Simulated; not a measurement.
# HfNCl (layers cut from the bulk crystal): the G0W0 gap against the k mesh

Wanted: mesh convergence of the gap correction in HfNCl (layers cut from the bulk crystal).

Program: an electronic-structure code. Level of theory: G0W0 on PBE, plane waves, PAW; PAW set soft_1. Results are calculated unless marked as measured.

## (1) Set-up

The cell holds 6 atoms: 2 Cl, 2 Hf and 2 N. Its edges and angles: a = 3.575 Å, b = 3.575 Å, c = 35.700 Å, α = 90.0°, β = 90.0°, γ = 120.0°. It derives from HfNCl. Vacuum lies along c.

The structure was relaxed with PBE-D3(BJ). The runs that relaxed it are not among those shown. Spin-orbit coupling is left out unless a step names it. The Coulomb interaction is cut off across the vacuum.

## (2) The 3×3×1 mesh

G0W0 replaces the xc potential by the self-energy, built once from these orbitals. Only a window of levels is corrected, while the sums run over the empty bands that the input names. This step takes PAW set soft_1 files.

input.yaml

```yaml
crystal:
  lattice:
    - [3.5745666342, 0.0, 0.0]
    - [-1.7872833171, 3.0956655128, 0.0]
    - [0.0, 0.0, 35.7]
  atoms:
    - { symbol: Cl, position: [0.6085988833, 0.3914011167, 0.4126051116] }
    - { symbol: Hf, position: [0.9419322167, 0.0580677833, 0.4633982481] }
    - { symbol: "N", position: [0.27526555, 0.72473445, 0.4759285467] }
    - { symbol: "N", position: [0.9419322167, 0.0580677833, 0.5240714533] }
    - { symbol: Hf, position: [0.27526555, 0.72473445, 0.5366017519] }
    - { symbol: Cl, position: [0.6085988833, 0.3914011167, 0.5873948884] }
  periodic: [true, true, false]
kpoints:
  mp_grid: { grid: [3, 3, 1] }
hamiltonian:
  xc: pbe
  pseudopotentials: { kind: paw, paw: { folder: soft_1 } }
scf:
  occupations: { method: fixed }
gw:
  n_empty_bands: 218
  ecut_chi: 39.0
  qp_bands: [v2, c2]
  qp_kpoints: band_edges
  screening: { model: contour_deformation }
```

Command:

```
dft run input.yaml --threads 4 --pin off --max-ram 17510MiB --backend cpu --events-out ev --progress --plain --runs-dir out
```

Numbers of over 12 decimals in the logs are rounded to 6 here.

The log of the run:

```text
Engine: dft, aarch64-unknown-linux-gnu
Pseudopotentials: kind: paw
Pseudopotential: Cl, paw, valence charge 7, recommended cutoff 420 eV (normal), soft_1/Cl.paw
Pseudopotential: Hf, paw, valence charge 26, recommended cutoff 420 eV (normal), soft_1/Hf.paw
Pseudopotential: N, paw, valence charge 5, recommended cutoff 420 eV (normal), soft_1/N.paw
Functional definition: PBE
  parameter kappa = 0.804
  parameter beta = 0.066725
  exchange = pbe_x(kappa = kappa, mu = beta*pi^2/3)
  correlation = pbe_c(beta = beta)
Crystal: 6 atoms, lattice volume = 395.044 Å³
Basis set: ecut = 420 eV, 7613 PW (Γ)
Bands: 46, of which v1, the nominal top of the filled ones, is band 38 counted from 1 (37 counted from 0)
Symmetry: 12 space group operations
Space group: P-3m1 (ITA 164), of the structure as read, at distance tolerance 7.3e-5 Å
k-points: 3 of 9
Non-local potential: Cl, projectors of the file, l = 0: 2, l = 1: 2, l = 2: 1
Non-local potential: Hf, projectors of the file, l = 0: 3, l = 1: 2, l = 2: 2, l = 3: 3
Non-local potential: N, projectors of the file, l = 0: 2, l = 1: 2, l = 2: 1
PAW form: soft (Blöchl's): semilocal exchange-correlation on the pseudo side does not see the compensation charge
PAW one-centre angular grid: Cl, 110 points (default); XC on 64 Gauss nodes
PAW one-centre angular grid: Hf, 590 points (default); XC on 64 Gauss nodes
PAW one-centre angular grid: N, 110 points (default); XC on 64 Gauss nodes
Initial density: superposition of atomic densities (neutral atoms: chi_scale 0, normalization atom)
Initial wavefunctions: pseudopotential atomic-orbital guess
Functional: x = pbe(κ = 0.804, μ = 0.219515), c = pbe(β = 0.066725)
SCF iter   1: F=—  HF=-34389.646875 eV  |F-HF|=—  |Δ(HF+E_count)|=         —  Δρ=7.14e-2  dr2=2.79e1  ethr=3.10e-3  ⟨swp⟩=6.7  Hψ=643  notcnv=0  defer=17
preconditioner: auto → Resta (q_TF=auto, 2.073 Å⁻¹)  ε∞=1.9  [insulator: Δε(μ)=2.886 eV  Ē_g=16.733 eV  n_scr=52 (ndim 8)  ℏωp=15.9 eV  f_vac=0.739  ε∞_Penn≈1.9  vacuum switching on, ρ_ref=2.0e-2 e/Å³]
SCF iter   2: F=—  HF=-34383.675021 eV  |F-HF|=—  |Δ(HF+E_count)|=    5.97e0  Δρ=4.19e-2  dr2=6.22e0  ethr=3.10e-3  ⟨swp⟩=4.7  Hψ=407  notcnv=0  defer=17
SCF iter   3: F=—  HF=-34382.381866 eV  |F-HF|=—  |Δ(HF+E_count)|=    1.29e0  Δρ=1.14e-2  dr2=3.91e-1  ethr=3.10e-3  ⟨swp⟩=4.0  Hψ=334  notcnv=0  defer=18
SCF iter   4: F=—  HF=-34382.358778 eV  |F-HF|=—  |Δ(HF+E_count)|=   2.31e-2  Δρ=3.54e-3  dr2=1.01e-1  ethr=5.14e-4  ⟨swp⟩=4.0  Hψ=305  notcnv=0  defer=18
SCF iter   5: F=—  HF=-34382.349361 eV  |F-HF|=—  |Δ(HF+E_count)|=   9.42e-3  Δρ=1.36e-3  dr2=9.10e-3  ethr=1.33e-4  ⟨swp⟩=4.0  Hψ=233  notcnv=0  defer=18
SCF iter   6: F=—  HF=-34382.346272 eV  |F-HF|=—  |Δ(HF+E_count)|=   3.09e-3  Δρ=5.39e-4  dr2=1.21e-3  ethr=1.20e-5  ⟨swp⟩=3.3  Hψ=292  notcnv=0  defer=18
SCF iter   7: F=—  HF=-34382.346487 eV  |F-HF|=—  |Δ(HF+E_count)|=   2.15e-4  Δρ=4.23e-4  dr2=1.03e-3  ethr=1.59e-6  ⟨swp⟩=3.3  Hψ=342  notcnv=0  defer=18
SCF iter   8: F=—  HF=-34382.346198 eV  |F-HF|=—  |Δ(HF+E_count)|=   2.89e-4  Δρ=1.65e-4  dr2=1.29e-4  ethr=1.36e-6  ⟨swp⟩=2.7  Hψ=170  notcnv=0  defer=18
SCF iter   9: F=—  HF=-34382.346186 eV  |F-HF|=—  |Δ(HF+E_count)|=   1.19e-5  Δρ=8.46e-5  dr2=2.68e-5  ethr=1.69e-7  ⟨swp⟩=3.0  Hψ=308  notcnv=0  defer=18
SCF iter  10: F=—  HF=-34382.346176 eV  |F-HF|=—  |Δ(HF+E_count)|=   1.05e-5  Δρ=3.13e-5  dr2=3.76e-6  ethr=3.53e-8  ⟨swp⟩=4.0  Hψ=325  notcnv=0  defer=17
SCF iter  11: F=—  HF=-34382.346174 eV  |F-HF|=—  |Δ(HF+E_count)|=   1.87e-6  Δρ=7.77e-6  dr2=1.91e-7  ethr=4.94e-9  ⟨swp⟩=3.3  Hψ=311  notcnv=0  defer=17
SCF iter  12: F=-34382.346174 eV  HF=-34382.346174 eV  |F-HF|=1.40e-9  |Δ(HF+E_count)|=   1.49e-7  Δρ=7.46e-7  dr2=1.68e-9  ethr=1.32e-10  ⟨swp⟩=21.7  Hψ=839  notcnv=0
SCF 1 converged in 12 iterations: F = -34382.346174 eV  dr2 = 1.68e-9
[...]
NSCF: frozen V_eff on 3 k-points
G₀W₀ screening: q 1/3
[... further progress lines ...]
NSCF: frozen V_eff on 1 k-points
SCF converged after 12 iterations
Free energy (F): -34382.346174 eV
Harris-Foulkes:  -34382.346174 eV  (|F-HF|=1.40e-9)
Internal energy: -34382.346174 eV  (E = F + TS)
E sigma→0 (E₀):  -34382.346174 eV
Fermi energy:    -6.705424 eV
--- Per-component energies (eV) ---
  E_band       = -1585.487443
  E_kinetic    = 1377.324169
  E_local      = -338379.771833  (includes V_loc(G=0)·N_el)
  E_nonlocal   = 255.980548
  E_hartree    = 168111.726700
  E_xc         = -867.746852
  E_vxc        = -894.507666  (∫ρ·V_xc dr)
  E_paw        = -16971.175091  (= ΣΔE_a)
  E_vpaw       = -167.977193  (= ΣTr[D̂ρ^β])
  E_aug_tail   = 0.002031  (compensation charges beyond the density's cutoff)
  E_ewald      = 152091.314154
  E_smearing   = -0.000000  (= −TS)
  E_closure    = -0.000000  (closes the sum)
  Σ components = -34382.346174   (vs F -34382.346174, Δ=0.00e0)
--- Band table (eV) ---
  k-point 0: bands = [... 34 lower, -7.9823, -7.9354, -7.9354, -6.7054, -3.1865, -3.1865, -2.7062, -2.0732, ... 4 higher]
  k-point 1: bands = [... 34 lower, -8.6275, -8.1757, -7.8170, -7.2104, -2.6737, -2.6437, -2.0791, -1.4879, ... 4 higher]
  k-point 2: bands = [... 34 lower, -8.8893, -7.9893, -7.9893, -6.8738, -4.3246, -3.1308, -1.3689, -1.3689, ... 4 higher]
  ° read free of the cell's end (the report's vacuum.weakly_bound_levels)
--- G₀W₀: contour deformation, 6 samples at zero and on the imaginary axis and 1 off it, 9 q-points, 218 empty bands' worth ---
  eigenvalues of the whole cell's RPA ε∞ on this k-mesh (on a slab, of 1 + 4πα/V) = 1.1928, 2.1790, 2.1790; static W/v taken at q = 0 is 0.574009
  gw.qp_kpoints: band_edges: 3 of 3 stored k-points solved, in 1 pass; an edge of the gap read off the rows below is read off those points alone
    ik  band        ε_KS         Σx   Σc(E_QP)       V_xc       Z   E_QP_lin       E_QP  E_QP is
     0    37     -7.9354   -21.8291     3.3110   -17.7776  0.7783    -8.6849    -8.6759  root
     0    38     -6.7054   -20.9111     2.9509   -17.9019  0.7820    -6.7638    -6.7638  root
     0    39     -3.1865   -10.9511    -4.3383   -16.6011  0.8008    -1.8479    -1.8748  root
     0    40     -3.1865   -10.9511    -4.3383   -16.6011  0.8008    -1.8479    -1.8748  root
     1    37     -7.8170   -21.9282     3.3514   -18.3492  0.7738    -8.0454    -8.0446  root
     1    38     -7.2104   -21.3712     3.1577   -18.0502  0.7777    -7.3740    -7.3736  root
     1    39     -2.6737   -11.2011    -3.8974   -16.4144  0.7984    -1.3314    -1.3578  root
     1    40     -2.6437   -11.8473    -4.2566   -17.4549  0.7953    -1.2613    -1.2928  root
     2    37     -7.9893   -21.5832     3.4222   -17.9083  0.7697    -8.2429    -8.2419  root
     2    38     -6.8738   -22.3594     3.3794   -18.9526  0.7787    -6.9013    -6.9013  root
     2    39     -4.3246   -11.6509    -3.4247   -16.2623  0.8062    -3.1203    -3.1379  root
     2    40     -3.1308   -11.0351    -4.1265   -16.4005  0.8005    -1.8667    -1.8920  root
```

Elapsed: 13 s, on 4 threads of Arm Neoverse V2, shared host; peak memory 1.2 GiB; 49 s of CPU time.

This step gave:

```
bands summed                                 : 256
plane waves in the screening matrix          : 211
q-points in the mesh                         : 9
G0W0 gap on the mesh                         : 3.626 eV
k of the valence top                         : 0, 0, 0
k of the conduction bottom                   : 0.3333, 0.3333, 0
starting gap on the mesh                     : 2.381 eV
Z at the valence top                         : 0.7820
Z at the conduction bottom                   : 0.8062
least direct G0W0 gap on the computed points : 3.763 eV
```

The gap on the mesh goes from 2.38 eV to 3.63 eV, a correction of +1.25 eV. Between the two edge states, bare exchange in place of the xc potential would open the gap by 7.62 eV, and correlation takes back 6.38 eV.

## (3) The 6×6×1 mesh

Only the mesh changes. It samples the long-range screening, which converges on its own terms.

Edit input.yaml of step 2 so:

```diff
@@ -14,3 +14,3 @@
 kpoints:
-  mp_grid: { grid: [3, 3, 1] }
+  mp_grid: { grid: [6, 6, 1] }
 hamiltonian:
```

The log of the run:

```text
[...]
Crystal: 6 atoms, lattice volume = 395.044 Å³
Basis set: ecut = 420 eV, 7613 PW (Γ)
Bands: 46, of which v1, the nominal top of the filled ones, is band 38 counted from 1 (37 counted from 0)
[... 1 set-up line as in the run before ...]
[...]
k-points: 7 of 36
[...]
SCF iter   1: F=—  HF=-34389.671018 eV  |F-HF|=—  |Δ(HF+E_count)|=         —  Δρ=7.15e-2  dr2=2.80e1  ethr=3.10e-3  ⟨swp⟩=6.7  Hψ=1547  notcnv=0  defer=41
[...]
SCF iter  10: F=-34382.333239 eV  HF=-34382.333239 eV  |F-HF|=3.43e-8  |Δ(HF+E_count)|=   2.71e-7  Δρ=4.96e-6  dr2=6.43e-8  ethr=1.32e-10  ⟨swp⟩=21.3  Hψ=2469  notcnv=0
SCF 1 converged in 10 iterations: F = -34382.333239 eV  dr2 = 6.43e-8
[...]
NSCF: frozen V_eff on 7 k-points
G₀W₀ screening: q 1/7
[... further progress lines ...]
SCF converged after 10 iterations
Free energy (F): -34382.333239 eV
[...]
Internal energy: -34382.333239 eV  (E = F + TS)
[...]
0    37     -7.9463   -21.7507     3.2126   -17.7788  0.7823    -8.7145    -8.7057  root
     0    38     -6.7067   -20.9111     2.8542   -17.9002  0.7845    -6.8637    -6.8634  root
     0    39     -3.1974   -11.0325    -4.2333   -16.6016  0.8033    -1.8352    -1.8617  root
     0    40     -3.1974   -11.0325    -4.2333   -16.6016  0.8033    -1.8352    -1.8617  root
     1    37     -7.9855   -21.6161     3.2088   -17.7479  0.7802    -8.6515    -8.6449  root
     1    38     -6.8453   -21.1941     2.9138   -18.0697  0.7831    -7.0564    -7.0558  root
     1    39     -3.0338   -11.0316    -3.9518   -16.2943  0.8049    -1.6985    -1.7230  root
     1    40     -3.0185   -11.4412    -4.1696   -16.9657  0.8014    -1.6358    -1.6637  root
[...]
6    37     -7.9924   -21.6172     3.3893   -17.9082  0.7703    -8.3138    -8.3122  root
     6    38     -6.8753   -22.3422     3.3239   -18.9496  0.7808    -6.9441    -6.9440  root
     6    39     -4.3360   -11.7482    -3.2941   -16.2631  0.8100    -3.0984    -3.1152  root
     6    40     -3.1445   -11.1111    -4.0117   -16.3974  0.8048    -1.8462    -1.8698  root
[key lines of the parts left out:]
Fermi energy:    -6.706743 eV
```

It took 62 s on 4 threads; peak memory 1.7 GiB; 3.9 min of CPU time.

Numbers from this step:

* bands summed: 256
* plane waves in the screening matrix: 211
* q-points in the mesh: 36
* G0W0 gap on the mesh: 3.748 eV
* k of the valence top: 0, 0, 0
* k of the conduction bottom: 0.3333, 0.3333, 0
* starting gap on the mesh: 2.371 eV
* Z at the valence top: 0.7845
* Z at the conduction bottom: 0.8100
* least direct G0W0 gap on the computed points: 3.829 eV

Against the run with 3×3×1 mesh, 218 empty bands, screening to 39 eV, PAW set soft_1 files, the gap moves by +0.12 eV.

## (4) The 9×9×1 mesh

Edit input.yaml of step 3 so:

```diff
@@ -14,3 +14,3 @@
 kpoints:
-  mp_grid: { grid: [6, 6, 1] }
+  mp_grid: { grid: [9, 9, 1] }
 hamiltonian:
```

The log of the run:

```text
[...]
Crystal: 6 atoms, lattice volume = 395.044 Å³
Basis set: ecut = 420 eV, 7613 PW (Γ)
Bands: 46, of which v1, the nominal top of the filled ones, is band 38 counted from 1 (37 counted from 0)
[... 1 set-up line as in the run before ...]
[...]
k-points: 12 of 81
[...]
1    40     -3.1069   -11.0620    -4.0571   -16.4425  0.8042    -1.7582    -1.7836  root
[...]
11    37     -7.9921   -21.6207     3.3870   -17.9082  0.7701    -8.3193    -8.3176  root
    11    38     -6.8749   -22.3389     3.3182   -18.9495  0.7809    -6.9462    -6.9461  root
    11    39     -4.3357   -11.7557    -3.2810   -16.2631  0.8103    -3.0923    -3.1093  root
    11    40     -3.1442   -11.1180    -3.9995   -16.3975  0.8051    -1.8403    -1.8643  root
[key lines of the parts left out:]
SCF converged after 10 iterations
Free energy (F): -34382.333368 eV
Fermi energy:    -6.706451 eV
```

Elapsed: 4.5 min, on 4 threads; peak memory 1.7 GiB; 17 min of CPU time.

Numbers from this step:

| Quantity | Value |
| --- | --- |
| bands summed | 256 |
| plane waves in the screening matrix | 211 |
| G0W0 gap on the mesh | 3.761 eV |
| k of the valence top | 0, 0, 0 |
| k of the conduction bottom | 0.3333, 0.3333, 0 |
| starting gap on the mesh | 2.371 eV |
| least direct G0W0 gap on the computed points | 3.837 eV |

Against the run with 6×6×1 mesh, 218 empty bands, screening to 39 eV, PAW set soft_1 files, the gap moves by +0.013 eV.

## (5) The meshes together

Times are wall times on 4 threads of Arm Neoverse V2, shared host, good to a factor of about two.

```tsv
mesh	points	irreducible	start (eV)	G0W0 (eV)	shift (eV)	mean of 1 + 4πα/V (set by the cell height)	time
3×3×1	9	3	2.381	3.626	+1.245	1.85	13 s
6×6×1	36	7	2.371	3.748	+1.377	1.85	62 s
9×9×1	81	12	2.371	3.761	+1.390	1.85	4.5 min
```

## (6) Summary of results

```yaml
3x3x1: 3.626 eV (shift +1.245)
6x6x1: 3.748 eV (shift +1.377)
9x9x1: 3.761 eV (shift +1.390)
settings: PBE start, 218 empty bands, 39 eV
```

**Reading.** The shift is +1.25 eV on 3×3×1 and +1.39 eV on 9×9×1; the last step moves it by +0.013 eV. The mean of 1 + 4πα/V (set by the cell height) ranges from 1.85 to 1.85 and ends at 1.85. From 9 to 81 points the time grows 21-fold. Bands and cutoff are modest here, so the values stand off the basis limit. Mesh or cutoff lie under what a gap needs, so these runs test behaviour and cost; their gaps are not to be quoted. The mesh in the plane is coarse for a sheet; gap and any exciton binding can still move on denser ones. The many-body steps are scalar-relativistic: spin-orbit coupling is not in them.

[Paths, hosts, dates, memory and timing lines, banners, echoed tables and standing remarks are left out of the program output.]

[Logs are printed without paths, hosts, clocks, repeated set-up lines and the standing remarks that a program may print on its own settings, such as how far it seeks lower states.]

[Runs of the session that timed out or met a known fault of the program may be left out.]

[Cells called generated may have been cut or substituted from an entry of the Crystallography Open Database or the Materials Project.]

[Hosts, paths, dates, database ids (printed as entryN), source tags and the programs' standing remarks are cut or masked in the printed files.]
